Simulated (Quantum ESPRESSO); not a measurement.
# Sm2SeO2: spin-resolved density of states

Wanted: the exchange-split electronic structure of Sm2SeO2.

Program: Quantum ESPRESSO 7.5. Level of theory: PBE with U = 3.6 eV on Sm f (atomic projectors); plane waves with SSSP 1.3 efficiency PBE potentials, no spin-orbit coupling. Results are calculated unless marked as measured.

### Step 1. Starting point

It takes space group P-3m1 (No. 164, trigonal). The conventional cell has a = 3.916 Å, b = 3.916 Å, c = 6.912 Å, α = 90.00°, β = 90.00°, γ = 120.00°. Sm has 4 O at 2.28 to 2.34 Å and 3 Se at 3.02 Å nearest. Se has 6 Sm at 3.02 Å nearest. Nearest to O lie 4 Sm at 2.28 to 2.34 Å. Farther neighbours and most contacts between anions are not listed.

The cell comes from the Crystallography Open Database.

### Step 2. The magnetic state

This state came out lowest in a comparison of starts that is told elsewhere.

pw.in

```
&CONTROL
  calculation = 'scf'
  prefix = 'pwscf'
  outdir = './tmp'
  pseudo_dir = './pseudo'
  disk_io = 'low'
  tprnfor = .true.
  tstress = .true.
/
&SYSTEM
  ibrav = 0
  celldm(1) = 8
  nat = 5
  ntyp = 3
  ecutwfc = 55
  ecutrho = 440
  nbnd = 43
  occupations = 'smearing'
  smearing = 'fd'
  degauss = 0.00999582
  nspin = 2
  starting_magnetization(1) = 0.3125
  starting_magnetization(2) = 0
  starting_magnetization(3) = 0
/
&ELECTRONS
  conv_thr = 1d-08
  electron_maxstep = 150
  mixing_beta = 0.3
/
ATOMIC_SPECIES
Sm    150.3600 Sm.paw.z_16.atompaw.wentzcovitch.v1.2.upf
Se     78.9710 Se_pbe_v1.uspp.F.UPF
O      15.9990 O.pbe-n-kjpaw_psl.0.1.UPF
CELL_PARAMETERS alat
   0.9250209380043    0.0000000000000    0.0000000000000
  -0.4625104690022    0.8010916313396    0.0000000000000
   0.0000000000000    0.0000000000000    1.6327233716767
ATOMIC_POSITIONS crystal
Sm      0.3333333333    0.6666666667    0.2900000000
Sm      0.6666666667    0.3333333333    0.7100000000
Se      0.0000000000    0.0000000000    0.0000000000
O       0.3333333333    0.6666666667    0.6200000000
O       0.6666666667    0.3333333333    0.3800000000
K_POINTS automatic
6 6 6 0 0 0
HUBBARD {atomic}
U Sm-4f 3.6000
```

Launch:

```console
> OMP_NUM_THREADS=1 mpirun -n 4 pw.x -nk 4 -in pw.in > pw.out
```

Output:

```text
Program PWSCF v.7.5 starts

     file Sm.paw.z_16.atompaw.wentzcovitch.v1.2.upf: wavefunction(s)  6S 0P 5D 0D 4F 0F renormalized
     file O.pbe-n-kjpaw_psl.0.1.UPF: wavefunction(s)  2P renormalized
     Message from routine setup:
     using ibrav=0 with symmetry is DISCOURAGED, use correct ibrav instead

     K-points division:     npool     =       4
     Subspace diagonalization in iterative solution of the eigenvalue problem:

     bravais-lattice index     =            0
     lattice parameter (alat)  =       8.0000  a.u.
     unit-cell volume          =     619.4644 (a.u.)^3
     number of atoms/cell      =            5
     number of atomic types    =            3
     number of electrons       =        50.00
     number of Kohn-Sham states=           43
     kinetic-energy cutoff     =      55.0000  Ry
     charge density cutoff     =     440.0000  Ry
     scf convergence threshold =      1.0E-08
     mixing beta               =       0.3000
     number of iterations used =            8  plain     mixing
     Exchange-correlation= SLA  PW   PBX  PBC
                           (   1   4   3   4   0   0   0)
     Hubbard projectors: atomic
     Hubbard parameters of DFT+U (Dudarev formulation) in eV:
     U(Sm-4f) =  3.6000

     Internal variables: lda_plus_u =T, lda_plus_u_kind = 0

     Internal variables: orbital_resolved =F, hub_pot_fix =F, apply_U = F

     celldm(1)=   8.000000  celldm(2)=   0.000000  celldm(3)=   0.000000
     celldm(4)=   0.000000  celldm(5)=   0.000000  celldm(6)=   0.000000

     crystal axes: (cart. coord. in units of alat)
               a(1) = (   0.925021   0.000000   0.000000 )
               a(2) = (  -0.462510   0.801092   0.000000 )
               a(3) = (   0.000000   0.000000   1.632723 )

     reciprocal axes: (cart. coord. in units 2 pi/alat)
               b(1) = (  1.081057  0.624148 -0.000000 )
               b(2) = (  0.000000  1.248297  0.000000 )
               b(3) = (  0.000000 -0.000000  0.612474 )

     PseudoPot. # 1 for Sm read from file:
     Sm.paw.z_16.atompaw.wentzcovitch.v1.2.upf
     Pseudo is Projector augmented-wave + core cor, Zval = 16.0

     PseudoPot. # 2 for Se read from file:
     Se_pbe_v1.uspp.F.UPF
     Pseudo is Ultrasoft + core correction, Zval =  6.0

     PseudoPot. # 3 for O  read from file:
     O.pbe-n-kjpaw_psl.0.1.UPF
     Pseudo is Projector augmented-wave + core cor, Zval =  6.0

     atomic species   valence    mass     pseudopotential
     Sm               16.00   150.36000     Sm( 1.00)
     Se                6.00    78.97100     Se( 1.00)
     O                 6.00    15.99900     O ( 1.00)

     Starting magnetic structure
     atomic species   magnetization
     Sm              0.312
     Se              0.000
     O               0.000

     12 Sym. Ops., with inversion, found

   Cartesian axes

     site n.     atom                  positions (alat units)
         1        Sm     tau(   1) = (  -0.0000000   0.5340611   0.4734898  )
         2        Sm     tau(   2) = (   0.4625105   0.2670305   1.1592336  )
         3        Se     tau(   3) = (   0.0000000   0.0000000   0.0000000  )
         4        O      tau(   4) = (  -0.0000000   0.5340611   1.0122885  )
         5        O      tau(   5) = (   0.4625105   0.2670305   0.6204349  )

     number of k points=    34  Fermi-Dirac smearing, width (Ry)=  0.0100
                       cart. coord. in units 2pi/alat
        k(    1) = (   0.0000000   0.0000000   0.0000000), wk =   0.0046296
        k(    2) = (   0.0000000   0.0000000   0.1020789), wk =   0.0092593
        k(    3) = (   0.0000000   0.0000000   0.2041579), wk =   0.0092593
        k(    4) = (   0.0000000   0.0000000  -0.3062368), wk =   0.0046296
        k(    5) = (   0.0000000   0.2080494   0.0000000), wk =   0.0277778
        [... 29 further k-points ...]

     Dense  grid:    96561 G-vectors     FFT dimensions: (  50,  50,  90)

     Smooth grid:    34123 G-vectors     FFT dimensions: (  36,  36,  64)

     Generating pointlists ...
     new r_m :   0.2223 (alat units)  1.7780 (a.u.) for type    1
     new r_m :   0.2944 (alat units)  2.3553 (a.u.) for type    2
     new r_m :   0.2223 (alat units)  1.7780 (a.u.) for type    3

     Initial potential from superposition of free atoms

     starting charge      49.9887, renormalised to      50.0000

     STARTING HUBBARD OCCUPATIONS:

     =================== HUBBARD OCCUPATIONS ===================
     ------------------------ ATOM    1 ------------------------
     Tr[ns(  1)] (up, down, total) =   5.00000  0.00000  5.00000
     Atomic magnetic moment for atom   1 =   5.00000
     [... lines left out ...]
     ------------------------ ATOM    2 ------------------------
     Tr[ns(  2)] (up, down, total) =   5.00000  0.00000  5.00000
     Atomic magnetic moment for atom   2 =   5.00000
     [... lines left out ...]
     Number of occupied Hubbard levels =   10.0000

     Atomic wfc used for Hubbard projectors are NOT orthogonalized

     Starting wfcs are   76 randomized atomic wfcs
     Checking if some PAW data can be deallocated...

     Self-consistent Calculation

     iteration #  1     ecut=    55.00 Ry     beta= 0.30
     Davidson diagonalization with overlap
     ethr =  1.00E-02,  avg # of iterations =  2.1

     =================== HUBBARD OCCUPATIONS ===================
     ------------------------ ATOM    1 ------------------------
     Tr[ns(  1)] (up, down, total) =   6.25856  0.05533  6.31390
     Atomic magnetic moment for atom   1 =   6.20323
     [... lines left out ...]
     ------------------------ ATOM    2 ------------------------
     Tr[ns(  2)] (up, down, total) =   6.25856  0.05533  6.31390
     Atomic magnetic moment for atom   2 =   6.20323
     [... lines left out ...]
     Number of occupied Hubbard levels =   12.6278

     total energy              =   -1334.46968890 Ry
     estimated scf accuracy    <       3.97516055 Ry

     total magnetization       =    12.55 Bohr mag/cell
     absolute magnetization    =    12.93 Bohr mag/cell

     iteration #  2     ecut=    55.00 Ry     beta= 0.30
     Davidson diagonalization with overlap
     ethr =  7.95E-03,  avg # of iterations =  2.0

     total energy              =   -1335.41153003 Ry
     estimated scf accuracy    <       3.62599663 Ry

     total magnetization       =     9.61 Bohr mag/cell
     absolute magnetization    =    10.02 Bohr mag/cell

     [... further iterations left out ...]

     iteration # 23     ecut=    55.00 Ry     beta= 0.30
     Davidson diagonalization with overlap
     ethr =  4.49E-10,  avg # of iterations =  1.1

     total energy              =   -1336.08240697 Ry
     estimated scf accuracy    <       0.00000004 Ry

     total magnetization       =    10.07 Bohr mag/cell
     absolute magnetization    =    11.25 Bohr mag/cell

     iteration # 24     ecut=    55.00 Ry     beta= 0.30
     Davidson diagonalization with overlap
     ethr =  7.48E-11,  avg # of iterations =  2.9

     Magnetic moment per site  (integrated on atomic sphere of radius R)
     atom   1 (R=0.222)  charge= 11.6186  magn=  5.0706
     atom   2 (R=0.222)  charge= 11.6186  magn=  5.0706
     atom   3 (R=0.294)  charge=  5.1064  magn= -0.2346
     atom   4 (R=0.222)  charge=  6.0797  magn= -0.1593
     atom   5 (R=0.222)  charge=  6.0797  magn= -0.1593

     End of self-consistent calculation

     =================== HUBBARD OCCUPATIONS ===================
     ------------------------ ATOM    1 ------------------------
     Tr[ns(  1)] (up, down, total) =   5.35499  0.07214  5.42713
     Atomic magnetic moment for atom   1 =   5.28285
     [... lines left out ...]
     ------------------------ ATOM    2 ------------------------
     Tr[ns(  2)] (up, down, total) =   5.35499  0.07214  5.42713
     Atomic magnetic moment for atom   2 =   5.28285
     [... lines left out ...]
     Number of occupied Hubbard levels =   10.8543

     [... lines left out ...]
     the Fermi energy is    10.3119 ev

!    total energy              =   -1336.08240706 Ry
     estimated scf accuracy    <          8.4E-09 Ry
     smearing contrib. (-TS)   =      -0.02904690 Ry
     internal energy E=F+TS    =   -1336.05336015 Ry

     The total energy is F=E-TS. E is the sum of the following terms:
     one-electron contribution =    -149.48301194 Ry
     hartree contribution      =     116.43823079 Ry
     xc contribution           =     -82.36902718 Ry
     ewald contribution        =    -303.76221731 Ry
     Hubbard energy            =       0.17083309 Ry
     one-center paw contrib.   =    -917.04816760 Ry

     total magnetization       =    10.07 Bohr mag/cell
     absolute magnetization    =    11.25 Bohr mag/cell

     convergence has been achieved in  24 iterations

     Forces acting on atoms (cartesian axes, Ry/au):

     atom    1 type  1   force =    -0.00000000    0.00000000   -0.00004788
     atom    2 type  1   force =     0.00000000    0.00000000    0.00004788
     atom    3 type  2   force =    -0.00000000    0.00000000    0.00000000
     atom    4 type  3   force =     0.00000000    0.00000000    0.02071427
     atom    5 type  3   force =    -0.00000000   -0.00000000   -0.02071427

     Total force =     0.029294     Total SCF correction =     0.000080

     Computing stress (Cartesian axis) and pressure

          total   stress  (Ry/bohr**3)                   (kbar)     P=       65.92
   0.00039832   0.00000000   0.00000000           58.59        0.00        0.00
   0.00000000   0.00039832   0.00000000            0.00       58.59        0.00
   0.00000000   0.00000000   0.00054770            0.00        0.00       80.57

=------------------------------------------------------------------------------=
   JOB DONE.
=------------------------------------------------------------------------------=
```

Elapsed: 3 min, on 4 MPI ranks of Arm Neoverse V2, shared host; peak memory 1.6 GiB; 12 min of CPU time.

Spin moment in the atom's sphere by atom:

```csv
atom,spin moment in the atom's sphere (μB)
Sm1,5.07
Sm2,5.07
Se3,-0.23
O4,-0.16
O5,-0.16
```

This step gave:

| Quantity | Value |
| --- | --- |
| smearing term TS | 0.3952 eV |
| pressure | 6.592 GPa |
| magnetization | 10.07 μB |
| absolute magnetization | 11.25 μB |
| final state | ferromagnetic |

(Continued in part 2 of 2.)

[Logs and program files are shortened in this print: banners, set-up blocks, solver, clock and traceback lines can be left out without a mark of their own.]

[Logs are printed without paths, hosts, clocks, repeated set-up lines and the standing remarks that a program may print on its own settings, such as how far it seeks lower states.]

[Hosts, paths, dates, database ids (printed as entryN), source tags and the programs' standing remarks are cut or masked in the printed files.]

[Where a cell is said to come from a database of computed structures, the database is the Materials Project.]
